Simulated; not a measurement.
## H_i (antibonding, by C) in SiC (P6_3mc), charge 0

One charge state (0) of a hydrogen interstitial in SiC (P6_3mc), run in a cell of 108 host atoms with 1 H put in.

Program: an electronic-structure code. Level of theory: plane-wave PAW DFT, r2SCAN; relaxation and single points of a defect supercell. Results are calculated unless marked as measured.

## 1. The structure

The cell holds 109 atoms: 54 Si, 54 C and 1 H. Cell: a = 9.236 Å, b = 9.236 Å, c = 15.108 Å, α = 90.0°, β = 90.0°, γ = 120.0°. It derives from SiC (space group P6_3mc). Nearest the centre at fractional (0.491, 0.509, 0.566): H109 at 0.00 Å, C59 at 1.10 Å, Si51 at 1.84 Å, Si101 at 1.84 Å, Si53 at 1.84 Å, C57 at 2.27 Å, C23 at 2.27 Å, C71 at 2.27 Å.

Screening for the image-charge correction: ε∞ = (7.09, 7.09, 7.35), ε0 = (10.43, 10.43, 10.95), computed on the host (DFPT, PBEsol, on the r2SCAN cell), and a cell off the functional's own equilibrium shifts the ionic part.

The cell's shortest repeat is 9.2 Å.

The run is spin-polarised, with the moment locked to 1 μB.

## 2. Relaxation, r2SCAN

Random displacements of about 0.05 Å break the site symmetry at the start, so that the relaxation can reach a distorted minimum if there is one. Forces are taken at one point at (¼, ¼, ¼). The electron count is odd, so at least one spin is unpaired; this run locks the moment at 1 μB.

q0_M1.relax/input.yaml reads:

```yaml
crystal:
  lattice:
    - [9.23599493, 0.0, 0.0]
    - [-4.61799746, 7.99860624, 0.0]
    - [0.0, 0.0, 15.1078644]
  atoms:
    - { symbol: Si, position: [0.11111111, 0.22222222, 0.8329854] }
    - { symbol: Si, position: [0.22222222, 0.11111111, 0.3329854] }
    - { symbol: Si, position: [0.22222222, 0.11111111, 0.66650102] }
[... 1 atom line left out ...]
    - { symbol: Si, position: [0.0, 0.0, 0.49972248] }
[... 3 atom lines left out ...]
    - { symbol: C, position: [0.11111111, 0.22222222, 0.70799668] }
[... 1 atom line left out ...]
    - { symbol: C, position: [0.22222222, 0.11111111, 0.54152848] }
[... 2 atom lines left out ...]
    - { symbol: Si, position: [0.22222222, 0.44444444, 0.3329854] }
    - { symbol: Si, position: [0.22222222, 0.44444444, 0.66650102] }
[... 1 atom line left out ...]
    - { symbol: Si, position: [0.0, 0.33333333, 0.49972248] }
[... 3 atom lines left out ...]
    - { symbol: C, position: [0.11111111, 0.55555556, 0.70799668] }
[... 1 atom line left out ...]
    - { symbol: C, position: [0.22222222, 0.44444444, 0.54152848] }
[... 3 atom lines left out ...]
    - { symbol: Si, position: [0.22222222, 0.77777778, 0.66650102] }
[... 1 atom line left out ...]
    - { symbol: Si, position: [0.0, 0.66666667, 0.49972248] }
[... 5 atom lines left out ...]
    - { symbol: C, position: [0.22222222, 0.77777778, 0.54152848] }
[... 1 atom line left out ...]
    - { symbol: Si, position: [0.44444444, 0.22222222, 0.8329854] }
[... 1 atom line left out ...]
    - { symbol: Si, position: [0.55555556, 0.11111111, 0.66650102] }
[... 1 atom line left out ...]
    - { symbol: Si, position: [0.33333333, 0.0, 0.49972248] }
[... 3 atom lines left out ...]
    - { symbol: C, position: [0.44444444, 0.22222222, 0.70799668] }
[... 1 atom line left out ...]
    - { symbol: C, position: [0.55555556, 0.11111111, 0.54152848] }
[... 1 atom line left out ...]
    - { symbol: Si, position: [0.44444444, 0.55555556, 0.8329854] }
    - { symbol: Si, position: [0.55555556, 0.44444444, 0.3329854] }
    - { symbol: Si, position: [0.55555556, 0.44444444, 0.66650102] }
[... 1 atom line left out ...]
    - { symbol: Si, position: [0.33333333, 0.33333333, 0.49972248] }
[... 2 atom lines left out ...]
    - { symbol: C, position: [0.33333333, 0.33333333, 0.37436694] }
    - { symbol: C, position: [0.44444444, 0.55555556, 0.70799668] }
[... 1 atom line left out ...]
    - { symbol: C, position: [0.55555556, 0.44444444, 0.54152848] }
[... 2 atom lines left out ...]
    - { symbol: Si, position: [0.55555556, 0.77777778, 0.3329854] }
    - { symbol: Si, position: [0.55555556, 0.77777778, 0.66650102] }
[... 1 atom line left out ...]
    - { symbol: Si, position: [0.33333333, 0.66666667, 0.49972248] }
[... 2 atom lines left out ...]
    - { symbol: C, position: [0.33333333, 0.66666667, 0.37436694] }
    - { symbol: C, position: [0.44444444, 0.88888889, 0.70799668] }
[... 1 atom line left out ...]
    - { symbol: C, position: [0.55555556, 0.77777778, 0.54152848] }
[... 5 atom lines left out ...]
    - { symbol: Si, position: [0.66666667, 0.0, 0.49972248] }
[... 7 atom lines left out ...]
    - { symbol: Si, position: [0.77777778, 0.55555556, 0.8329854] }
[... 1 atom line left out ...]
    - { symbol: Si, position: [0.88888889, 0.44444444, 0.66650102] }
[... 1 atom line left out ...]
    - { symbol: Si, position: [0.66666667, 0.33333333, 0.49972248] }
[... 2 atom lines left out ...]
    - { symbol: C, position: [0.66666667, 0.33333333, 0.37436694] }
    - { symbol: C, position: [0.77777778, 0.55555556, 0.70799668] }
[... 1 atom line left out ...]
    - { symbol: C, position: [0.88888889, 0.44444444, 0.54152848] }
[... 2 atom lines left out ...]
    - { symbol: Si, position: [0.88888889, 0.77777778, 0.3329854] }
    - { symbol: Si, position: [0.88888889, 0.77777778, 0.66650102] }
[... 1 atom line left out ...]
    - { symbol: Si, position: [0.66666667, 0.66666667, 0.49972248] }
[... 2 atom lines left out ...]
    - { symbol: C, position: [0.66666667, 0.66666667, 0.37436694] }
    - { symbol: C, position: [0.77777778, 0.88888889, 0.70799668] }
[... 1 atom line left out ...]
    - { symbol: C, position: [0.88888889, 0.77777778, 0.54152848] }
[... 1 atom line left out ...]
    - { symbol: H, position: [0.490717, 0.509283, 0.565909] }
  host:
    repeats: [3, 3, 1]
    atoms:
      - { symbol: Si, position: [0.33333333, 0.66666667, 0.8329854] }
      - { symbol: Si, position: [0.66666667, 0.33333333, 0.3329854] }
      # ... 10 more atoms of the perfect host
basis:
  ecutwfc: 500
  xc_grid: 2
hamiltonian:
  xc: r2scan
  pseudopotentials: { kind: paw, paw: { folder: soft_1 } }
kpoints:
  mp_grid: { grid: [1, 1, 1], shift: [0.25, 0.25, 0.25] }
magnetization:
  spin_polarized: true
  initial_magnetization: 1
  spin_locking: { lock_magnetization: hard }
scf:
  occupations: { method: fixed }
  max_iter: 60
output:
  forces: true
  charged_corrections:
    epsilon: [7.09, 7.09, 7.35]
    static_epsilon: [10.43, 10.43, 10.95]
    defect_position: [0.490717, 0.509283, 0.565909]
relax:
  f_tol: 0.02
  max_steps: 80
  random_displacement: { amplitude: 0.05, seed: 3825 }
checkpoint:
  write: "../q0_M1.relax.run"
  compress: false
  write_wavefunctions: true
  write_every: 100000
```

Launch:

```sh
> dft run input.yaml --threads 4 --pin off --max-ram 15073MiB --backend cpu --events-out ev --progress --plain --runs-dir out
```

Numbers of over 12 decimals in the logs are rounded to 6 here.

The log of the run:

```text
[... repeated set-up lines and file paths are left out, and long positions are rounded to six places ...]
Warning: This run holds its total moment fixed (magnetization.spin_locking.lock_magnetization: hard) and mixes its density by anderson or broyden (scf.mixing.algorithm, typed or taken by auto). [...]
Engine: dft, aarch64-unknown-linux-gnu
Pseudopotentials: kind: paw
Pseudopotential: Si, paw, valence charge 4, recommended cutoff 500 eV (meta_gga), soft_1/Si.paw
Pseudopotential: C, paw, valence charge 4, recommended cutoff 500 eV (meta_gga), soft_1/C.paw
Pseudopotential: H, paw, valence charge 1, recommended cutoff 500 eV (meta_gga), soft_1/H.paw
Functional definition: r2SCAN
  parameter k0 = 0.174
  parameter k1 = 0.065
  parameter a1 = 4.9479
  exchange = r2scan_x(k0 = k0, k1 = k1, a1 = a1)
  correlation = r2scan_c
Crystal: 109 atoms, lattice volume = 1116.095 Å³
Basis set: ecut = 500 eV, 28399 PW (Γ), exchange–correlation on 144×144×240 points (8 copies of the dense FFT grid, shifted against one another)
Bands: 326, of which v1, the nominal top of the filled ones, is band 217 counted from 1 (216 counted from 0)
Symmetry: 1 space group operations
k-points: 1
Non-local potential: Si, projectors of the file, l = 0: 2, l = 1: 2, l = 2: 1
Non-local potential: C, projectors of the file, l = 0: 2, l = 1: 2, l = 2: 1
Non-local potential: H, projectors of the file, l = 0: 2, l = 1: 1
PAW form: soft (Blöchl's): semilocal exchange-correlation on the pseudo side does not see the compensation charge
PAW frozen core: Si, regenerated for the run's functional (the file was generated under x = pbe(κ = 0.804, μ = 0.219515), c = pbe(β = 0.066725))
PAW frozen core: C, regenerated for the run's functional (the file was generated under x = pbe(κ = 0.804, μ = 0.219515), c = pbe(β = 0.066725))
PAW one-centre angular grid: Si, 302 points (default); XC on 160 Gauss nodes
PAW one-centre angular grid: C, 302 points (default); XC on 219 of its mesh's 2255 points in the sphere
PAW one-centre angular grid: H, 302 points (default); XC on 160 Gauss nodes
Initial density: superposition of atomic densities (chi_scale 0.1, normalization cell)
Starting moments: Σ|m| = 1 μB on 109 of 109 sites
Initial wavefunctions: pseudopotential atomic-orbital guess
Functional: x = r2scan, c = r2scan; τ floored in thin density (d = 2e-4 eV/Å³)
SCF iter   1: F=—  HF=-48217.283695 eV  |F-HF|=—  |Δ(HF+E_count)|=         —  Δρ=7.22e-2 (↑7.17e-2 ↓7.22e-2)  dr2=2.87e2  dr2_τ=7.50e0  dr2_m=3.64e-3  M=1.000 μB ∫|m|=1.001 μB  β_m=1.20  ethr=3.10e-3  ⟨swp⟩=5.0  Hψ=2230  notcnv=0  defer=210
preconditioner: auto → Resta (q_TF=auto, 2.330 Å⁻¹)  ε∞=3.8  [insulator: Δε(μ)=0.071 eV  Ē_g=13.781 eV  n_scr=244 (ndim 8)  ℏωp=23.1 eV  f_vac=0.000  ε∞_Penn≈3.8]
spin=Collinear: Resta preconditioning applied to the charge; magnetization (m = ρ↑ − ρ↓) channel mixes plain (no charge-response kernel on spin).
SCF iter   2: F=—  HF=-48160.484344 eV  |F-HF|=—  |Δ(HF+E_count)|=    5.68e1  Δρ=4.18e-2 (↑4.18e-2 ↓4.18e-2)  dr2=9.33e1  dr2_τ=3.92e-1  dr2_m=1.50e-4  M=1.000 μB ∫|m|=1.092 μB  β_m=1.20  ethr=3.10e-3  ⟨swp⟩=3.0  Hψ=1115  notcnv=0  defer=214  κ⁻¹=1.0e0(r=1)
SCF iter   3: F=—  HF=-48143.017332 eV  |F-HF|=—  |Δ(HF+E_count)|=    1.75e1  Δρ=1.57e-2 (↑1.57e-2 ↓1.57e-2)  dr2=7.66e0  dr2_τ=3.49e-2  dr2_m=1.08e-4  M=1.000 μB ∫|m|=1.169 μB  β_m=1.20  ethr=3.10e-3  ⟨swp⟩=3.0  Hψ=1003  notcnv=0  defer=213  κ⁻¹=6.1e-2(r=2)
SCF iter   4: F=—  HF=-48143.761658 eV  |F-HF|=—  |Δ(HF+E_count)|=   7.44e-1  Δρ=1.04e-2 (↑1.04e-2 ↓1.04e-2)  dr2=2.73e0  dr2_τ=1.49e-2  dr2_m=6.10e-5  M=1.000 μB ∫|m|=1.157 μB  β_m=1.20  ethr=1.77e-3  ⟨swp⟩=2.0  Hψ=934  notcnv=0  defer=215  κ⁻¹=3.4e-3(r=3)
SCF iter   5: F=—  HF=-48144.224992 eV  |F-HF|=—  |Δ(HF+E_count)|=   4.63e-1  Δρ=1.17e-3 (↑1.17e-3 ↓1.15e-3)  dr2=4.57e-2  dr2_τ=7.81e-4  dr2_m=1.94e-4  M=1.000 μB ∫|m|=1.136 μB  β_m=1.20  ethr=6.30e-4  ⟨swp⟩=3.0  Hψ=880  notcnv=0  defer=214  κ⁻¹=1.3e-4(r=4)
SCF iter   6: F=—  HF=-48144.230943 eV  |F-HF|=—  |Δ(HF+E_count)|=   5.95e-3  Δρ=7.08e-4 (↑6.92e-4 ↓7.08e-4)  dr2=1.68e-2  dr2_τ=8.22e-5  dr2_m=3.52e-5  M=1.000 μB ∫|m|=1.142 μB  β_m=1.20  ethr=1.06e-5  ⟨swp⟩=2.5  Hψ=826  notcnv=0  defer=215  κ⁻¹=2.7e-5(r=5)
SCF iter   7: F=—  HF=-48144.232289 eV  |F-HF|=—  |Δ(HF+E_count)|=   1.35e-3  Δρ=4.95e-4 (↑4.95e-4 ↓4.84e-4)  dr2=5.49e-3  dr2_τ=5.98e-5  dr2_m=1.02e-5  M=1.000 μB ∫|m|=1.142 μB  β_m=1.20  ethr=3.88e-6  ⟨swp⟩=3.0  Hψ=879  notcnv=0  defer=215  κ⁻¹=2.0e-5(r=6)
SCF iter   8: F=—  HF=-48144.233733 eV  |F-HF|=—  |Δ(HF+E_count)|=   1.44e-3  Δρ=1.64e-4 (↑1.59e-4 ↓1.64e-4)  dr2=1.40e-3  dr2_τ=4.58e-6  dr2_m=1.06e-5  M=1.000 μB ∫|m|=1.143 μB  β_m=1.20  ethr=1.27e-6  ⟨swp⟩=2.0  Hψ=1089  notcnv=0  defer=215  κ⁻¹=1.2e-6(r=7)
SCF iter   9: F=—  HF=-48144.233974 eV  |F-HF|=—  |Δ(HF+E_count)|=   2.42e-4  Δρ=7.01e-5 (↑7.01e-5 ↓6.46e-5)  dr2=4.26e-4  dr2_τ=1.40e-6  dr2_m=6.53e-6  M=1.000 μB ∫|m|=1.142 μB  β_m=1.20  ethr=3.23e-7  ⟨swp⟩=2.0  Hψ=875  notcnv=0  defer=215  κ⁻¹=5.2e-7(r=8)
SCF iter  10: F=—  HF=-48144.234013 eV  |F-HF|=—  |Δ(HF+E_count)|=   3.88e-5  Δρ=2.73e-5 (↑2.73e-5 ↓2.28e-5)  dr2=1.05e-4  dr2_τ=1.77e-7  dr2_m=1.71e-6  M=1.000 μB ∫|m|=1.141 μB  β_m=1.20  ethr=9.84e-8  ⟨swp⟩=2.5  Hψ=821  notcnv=0  defer=215  κ⁻¹=4.1e-7(r=8)
SCF iter  11: F=-48144.234003 eV  HF=-48144.234007 eV  |F-HF|=4.16e-6  |Δ(HF+E_count)|=   5.72e-6  Δρ=1.34e-5 (↑1.33e-5 ↓1.34e-5)  dr2=5.97e-6  dr2_τ=3.33e-8  dr2_m=4.28e-8  M=1.000 μB ∫|m|=1.142 μB  ethr=2.31e-9  ⟨swp⟩=2.5  Hψ=1861  notcnv=0
SCF 1 converged in 11 iterations: F = -48144.234003 eV  dr2 = 5.97e-6
  greatest PAW one-centre occupation: 0.675 electrons in one spin orbital (limit 2), on the C atom at site 58 (counted from 0), in its partial waves of l = 0
relax step   1: F+E_penalty+E_count = -48144.23400326 eV  Δ(F+E_penalty+E_count) = +0.000e0 eV  max|allowed force component| = 3.672e0 eV/Å  Δτ_max = 0.0000 Å  (11 SCF iters, dr2 threshold 1.00e-5 eV, accepted)
[... the SCF cycles and remarks between the steps are left out from here to the last step ...]
relax step   2: F+E_penalty+E_count = -48147.53219079 eV  Δ(F+E_penalty+E_count) = -3.298e0 eV  max|allowed force component| = 1.353e0 eV/Å  Δτ_max = 0.1045 Å  (9 SCF iters, dr2 threshold 1.00e-4 eV, accepted)
relax step   3: F+E_penalty+E_count = -48147.91907174 eV  Δ(F+E_penalty+E_count) = -3.869e-1 eV  max|allowed force component| = 7.200e0 eV/Å  Δτ_max = 0.2000 Å  (8 SCF iters, dr2 threshold 1.00e-4 eV, accepted)
relax step   4: F+E_penalty+E_count = -48148.55242582 eV  Δ(F+E_penalty+E_count) = -6.334e-1 eV  max|allowed force component| = 8.018e-1 eV/Å  Δτ_max = 0.1642 Å  (6 SCF iters, dr2 threshold 1.00e-4 eV, accepted)
relax step   5: F+E_penalty+E_count = -48148.57503532 eV  Δ(F+E_penalty+E_count) = -2.261e-2 eV  max|allowed force component| = 4.902e-2 eV/Å  Δτ_max = 0.0237 Å  (5 SCF iters, dr2 threshold 4.02e-5 eV, accepted)
SCF iter   1: F=—  HF=-48148.576663 eV  |F-HF|=—  |Δ(HF+E_count)|=         —  Δρ=1.04e-4 (↑1.03e-4 ↓1.04e-4)  dr2=6.33e-4  dr2_τ=8.94e-5  dr2_m=6.68e-7  M=1.000 μB ∫|m|=1.160 μB  β_m=1.20  ethr=1.42e-6  ⟨swp⟩=5.0  Hψ=1244  notcnv=0  defer=215
SCF iter   2: F=—  HF=-48148.576637 eV  |F-HF|=—  |Δ(HF+E_count)|=   2.61e-5  Δρ=7.54e-5 (↑7.53e-5 ↓7.54e-5)  dr2=3.07e-4  dr2_τ=3.74e-7  dr2_m=5.94e-8  M=1.000 μB ∫|m|=1.160 μB  β_m=1.20  ethr=1.46e-7  ⟨swp⟩=2.0  Hψ=993  notcnv=0  defer=215  κ⁻¹=1.0e0(r=1)
SCF iter   3: F=—  HF=-48148.576582 eV  |F-HF|=—  |Δ(HF+E_count)|=   5.52e-5  Δρ=3.38e-5 (↑3.36e-5 ↓3.38e-5)  dr2=5.29e-5  dr2_τ=1.19e-7  dr2_m=9.12e-9  M=1.000 μB ∫|m|=1.160 μB  β_m=1.20  ethr=7.09e-8  ⟨swp⟩=3.0  Hψ=876  notcnv=0  defer=214  κ⁻¹=2.1e-1(r=2)
SCF iter   4: F=—  HF=-48148.576116 eV  |F-HF|=—  |Δ(HF+E_count)|=   4.66e-4  Δρ=1.25e-5 (↑1.23e-5 ↓1.25e-5)  dr2=6.59e-6  dr2_τ=1.93e-8  dr2_m=6.87e-9  M=1.000 μB ∫|m|=1.160 μB  β_m=1.20  ethr=1.22e-8  ⟨swp⟩=2.0  Hψ=767  notcnv=0  defer=210  κ⁻¹=7.0e-3(r=3)
SCF iter   5: F=—  HF=-48148.576116 eV  |F-HF|=—  |Δ(HF+E_count)|=   5.63e-7  Δρ=4.77e-6 (↑4.77e-6 ↓4.69e-6)  dr2=7.93e-7  dr2_τ=3.34e-9  dr2_m=3.43e-9  M=1.000 μB ∫|m|=1.160 μB  β_m=1.20  ethr=1.52e-9  ⟨swp⟩=2.0  Hψ=821  notcnv=0  defer=210  κ⁻¹=7.3e-4(r=4)
SCF iter   6: F=—  HF=-48148.576117 eV  |F-HF|=—  |Δ(HF+E_count)|=   2.11e-7  Δρ=2.34e-6 (↑2.24e-6 ↓2.34e-6)  dr2=1.79e-7  dr2_τ=8.05e-10  dr2_m=1.41e-9  M=1.000 μB ∫|m|=1.160 μB  β_m=1.20  ethr=1.83e-10  ⟨swp⟩=2.5  Hψ=822  notcnv=0  defer=210  κ⁻¹=2.2e-4(r=5)
SCF iter   7: F=—  HF=-48148.576117 eV  |F-HF|=—  |Δ(HF+E_count)|=   5.30e-8  Δρ=9.69e-7 (↑9.69e-7 ↓8.87e-7)  dr2=3.17e-8  dr2_τ=1.35e-10  dr2_m=7.86e-10  M=1.000 μB ∫|m|=1.160 μB  β_m=1.20  ethr=2.31e-11  ⟨swp⟩=3.5  Hψ=1527  notcnv=0  κ⁻¹=1.1e-4(r=6)
SCF iter   8: F=-48148.576117 eV  HF=-48148.576117 eV  |F-HF|=4.00e-10  |Δ(HF+E_count)|=   4.35e-9  Δρ=4.03e-7 (↑3.75e-7 ↓4.03e-7)  dr2=5.59e-9  dr2_τ=2.50e-11  dr2_m=1.10e-10  M=1.000 μB ∫|m|=1.160 μB  ethr=7.33e-12  ⟨swp⟩=3.0  Hψ=1418  notcnv=0
SCF 6 converged in 8 iterations: F = -48148.576117 eV  dr2 = 5.59e-9
relax step   6: F+E_penalty+E_count = -48148.57611676 eV  Δ(F+E_penalty+E_count) = -1.081e-3 eV  max|allowed force component| = 1.792e-2 eV/Å  Δτ_max = 0.0024 Å  (8 SCF iters, accepted)
NSCF: frozen V_eff on 1 k-points
the band table was solved once a step of the walk had ended and its energy, with any forces and stress, was formed, with the checks that follow a solve (3385 applications of the Hamiltonian). They found nothing against the state; [...]
iter 1 solved again at ethr=1.29e-12 eV; its pass at ethr=3.10e-3 eV (dr2=5.59e-9 eV) is discarded
SCF iter   1: F=—  HF=-48148.576117 eV  |F-HF|=—  |Δ(HF+E_count)|=         —  Δρ=4.03e-7 (↑3.75e-7 ↓4.03e-7)  dr2=5.58e-9  dr2_τ=2.50e-11  dr2_m=1.09e-10  M=1.000 μB ∫|m|=1.160 μB  β_m=1.20  ethr=1.29e-12  ⟨swp⟩=2.0  Hψ=2243  notcnv=0
SCF iter   2: F=-48148.576117 eV  HF=-48148.576117 eV  |F-HF|=7.20e-10  |Δ(HF+E_count)|=  2.11e-10  Δρ=2.84e-7 (↑2.84e-7 ↓2.82e-7)  dr2=2.93e-9  dr2_τ=1.21e-11  dr2_m=8.75e-12  M=1.000 μB ∫|m|=1.160 μB  ethr=1.29e-12  ⟨swp⟩=2.0  Hψ=1090  notcnv=0
SCF 7 converged in 2 iterations: F = -48148.576117 eV  dr2 = 2.93e-9
NSCF: frozen V_eff on 1 k-points
the band table was solved once a step of the walk had ended and its energy, with any forces and stress, was formed, with the checks that follow a solve (2107 applications of the Hamiltonian). They found nothing against the state; [...]
SCF converged after 2 iterations
Stability not checked: this state was not tested for a lower state beside it, because the mixer in use, unlike msr1, does not test its closes by its own steps (another_mixer; see scf.mixing.algorithm and scf.lower_state_search)
Magnetization: 1.0000 μB (217.0000 up, 216.0000 down)
Absolute magnetization: 1.1630 μB (∫|ρ↑−ρ↓|, with the PAW one-centre terms)
Spin contamination: 0.0011 ħ² per cell (⟨S²⟩ above its minimum at these occupations)
Per-site moments (μB) at R_I (Å): [(0.00174943, 0.776409), (0.00183848, 0.773779), (0.00527757, 0.774471), [... 106 left out ...]
Free energy (F): -48148.576117 eV
Harris-Foulkes:  -48148.576117 eV  (|F-HF|=7.20e-10)
Internal energy: -48148.576117 eV  (E = F + TS)
E sigma→0 (E₀):  -48148.576117 eV
Fermi energy:    12.081183 (↑ 12.081183, ↓ 9.133112) eV
--- Per-component energies (eV) ---
  E_band       = 1370.325097
  E_kinetic    = 7229.277112
  E_local      = -5132.912469  (includes V_loc(G=0)·N_el)
  E_nonlocal   = 2379.405705
  E_hartree    = 1740.635294
  E_xc         = -5488.865007
  E_vxc        = -6378.247981  (∫ρ·V_xc dr)
  E_paw        = -33474.915365  (= ΣΔE_a)
  E_vpaw       = -505.560572  (= ΣTr[D̂ρ^β])
  E_aug_tail   = 0.000721  (compensation charges beyond the density's cutoff)
  E_vtau       = 297.091989  (kinetic-family band-sum trace: ∫τ·v_τ [+ j·A + Jᵃ·Aᵃ] dr)
  E_ewald      = -15395.736930
  E_core_change = -5.465177  (= ΣΔE_core)
  E_smearing   = -0.000000  (= −TS)
  E_closure    = 0.000000  (closes the sum)
  Σ components = -48148.576117   (vs F -48148.576117, Δ=0.00e0)
--- Forces (eV/Å), atoms counted from 1 ---
  atom   1  Si     0.00460564    -0.00379708     0.00760196
  atom   2  Si    -0.00603674     0.00136245     0.00411775
  [... 12 atoms left out ...]
  atom  15  Si    -0.00139487     0.00303941    -0.00835542
  [... 7 atoms left out ...]
  atom  23  C      0.00550976    -0.00020389     0.00251665
  [... 27 atoms left out ...]
  atom  51  Si     0.00127495    -0.00216497     0.01112150
  [... 1 atom left out ...]
  atom  53  Si    -0.00497234     0.00592297    -0.00355173
  [... 3 atoms left out ...]
  atom  57  C     -0.00192434     0.00204566    -0.01062246
  [... 1 atom left out ...]
  atom  59  C     -0.00783111     0.00727144    -0.01852314
  [... 3 atoms left out ...]
  atom  63  Si    -0.00607170    -0.00139228    -0.00511973
  [... 7 atoms left out ...]
  atom  71  C      0.00508669    -0.00392394    -0.00117403
  [... 29 atoms left out ...]
  atom 101  Si    -0.01035836    -0.00142842    -0.00083890
  [... 7 atoms left out ...]
  atom 109  H     -0.00637407    -0.00263783     0.01526363
  max |Σ_I F_I| component: 6.59e-2 eV/Å
--- Band table (eV) ---
  k-point 0 ↑: bands = ["-6.7394", "-6.2792", "-6.0966", "-5.9398", [... 318 left out ...] "18.1317", "18.1532", "18.1986", "18.2343"]
  k-point 0 ↓: bands = ["-6.7152", "-6.2655", "-6.0781", "-5.9241", [... 318 left out ...] "18.1501", "18.1719", "18.2209", "18.2549"]
--- Relaxed structure (6 steps of the walk, 6 accepted, 0 SCFs on fresh bases) ---
  F+E_penalty+E_count = -48148.57611676 eV   max|allowed force component| = 1.792e-2 eV/Å
  atoms:
    - { symbol: Si, position: [0.111951, 0.220259, 0.832897] }
    - { symbol: Si, position: [0.220127, 0.110746, 0.331330] }
    [... 12 atoms left out ...]
    - { symbol: Si, position: [0.221378, 0.442877, 0.666587] }
    [... 7 atoms left out ...]
    - { symbol: C, position: [0.221000, 0.443396, 0.540971] }
    [... 27 atoms left out ...]
    - { symbol: Si, position: [0.559155, 0.440811, 0.673882] }
    [... 1 atom left out ...]
    - { symbol: Si, position: [0.319119, 0.323105, 0.495392] }
    [... 3 atoms left out ...]
    - { symbol: C, position: [0.445680, 0.553675, 0.707743] }
    [... 1 atom left out ...]
    - { symbol: C, position: [0.552993, 0.447669, 0.542898] }
    [... 3 atoms left out ...]
    - { symbol: Si, position: [0.556577, 0.778075, 0.666564] }
    [... 7 atoms left out ...]
    - { symbol: C, position: [0.555922, 0.778313, 0.541018] }
    [... 29 atoms left out ...]
    - { symbol: Si, position: [0.676105, 0.679851, 0.495733] }
    [... 7 atoms left out ...]
    - { symbol: H, position: [0.483981, 0.510140, 0.564647] }
```

It took 7.1 min on 4 threads of Arm Neoverse V2, shared host; peak memory 5.3 GiB.

(Part 1 of 2 ends here.)

[Logs are printed without paths, hosts, clocks, repeated set-up lines and the standing remarks that a program may print on its own settings, such as how far it seeks lower states.]

[Hosts, paths, dates, database ids (printed as entryN), source tags and the programs' standing remarks are cut or masked in the printed files.]

[A defect's name tells the site on which it was built; relaxed atoms can leave that site.]

[For some hosts the program warned that the k-mesh of the response run may be too coarse for force constants and the static dielectric constant; such warnings are not shown here.]
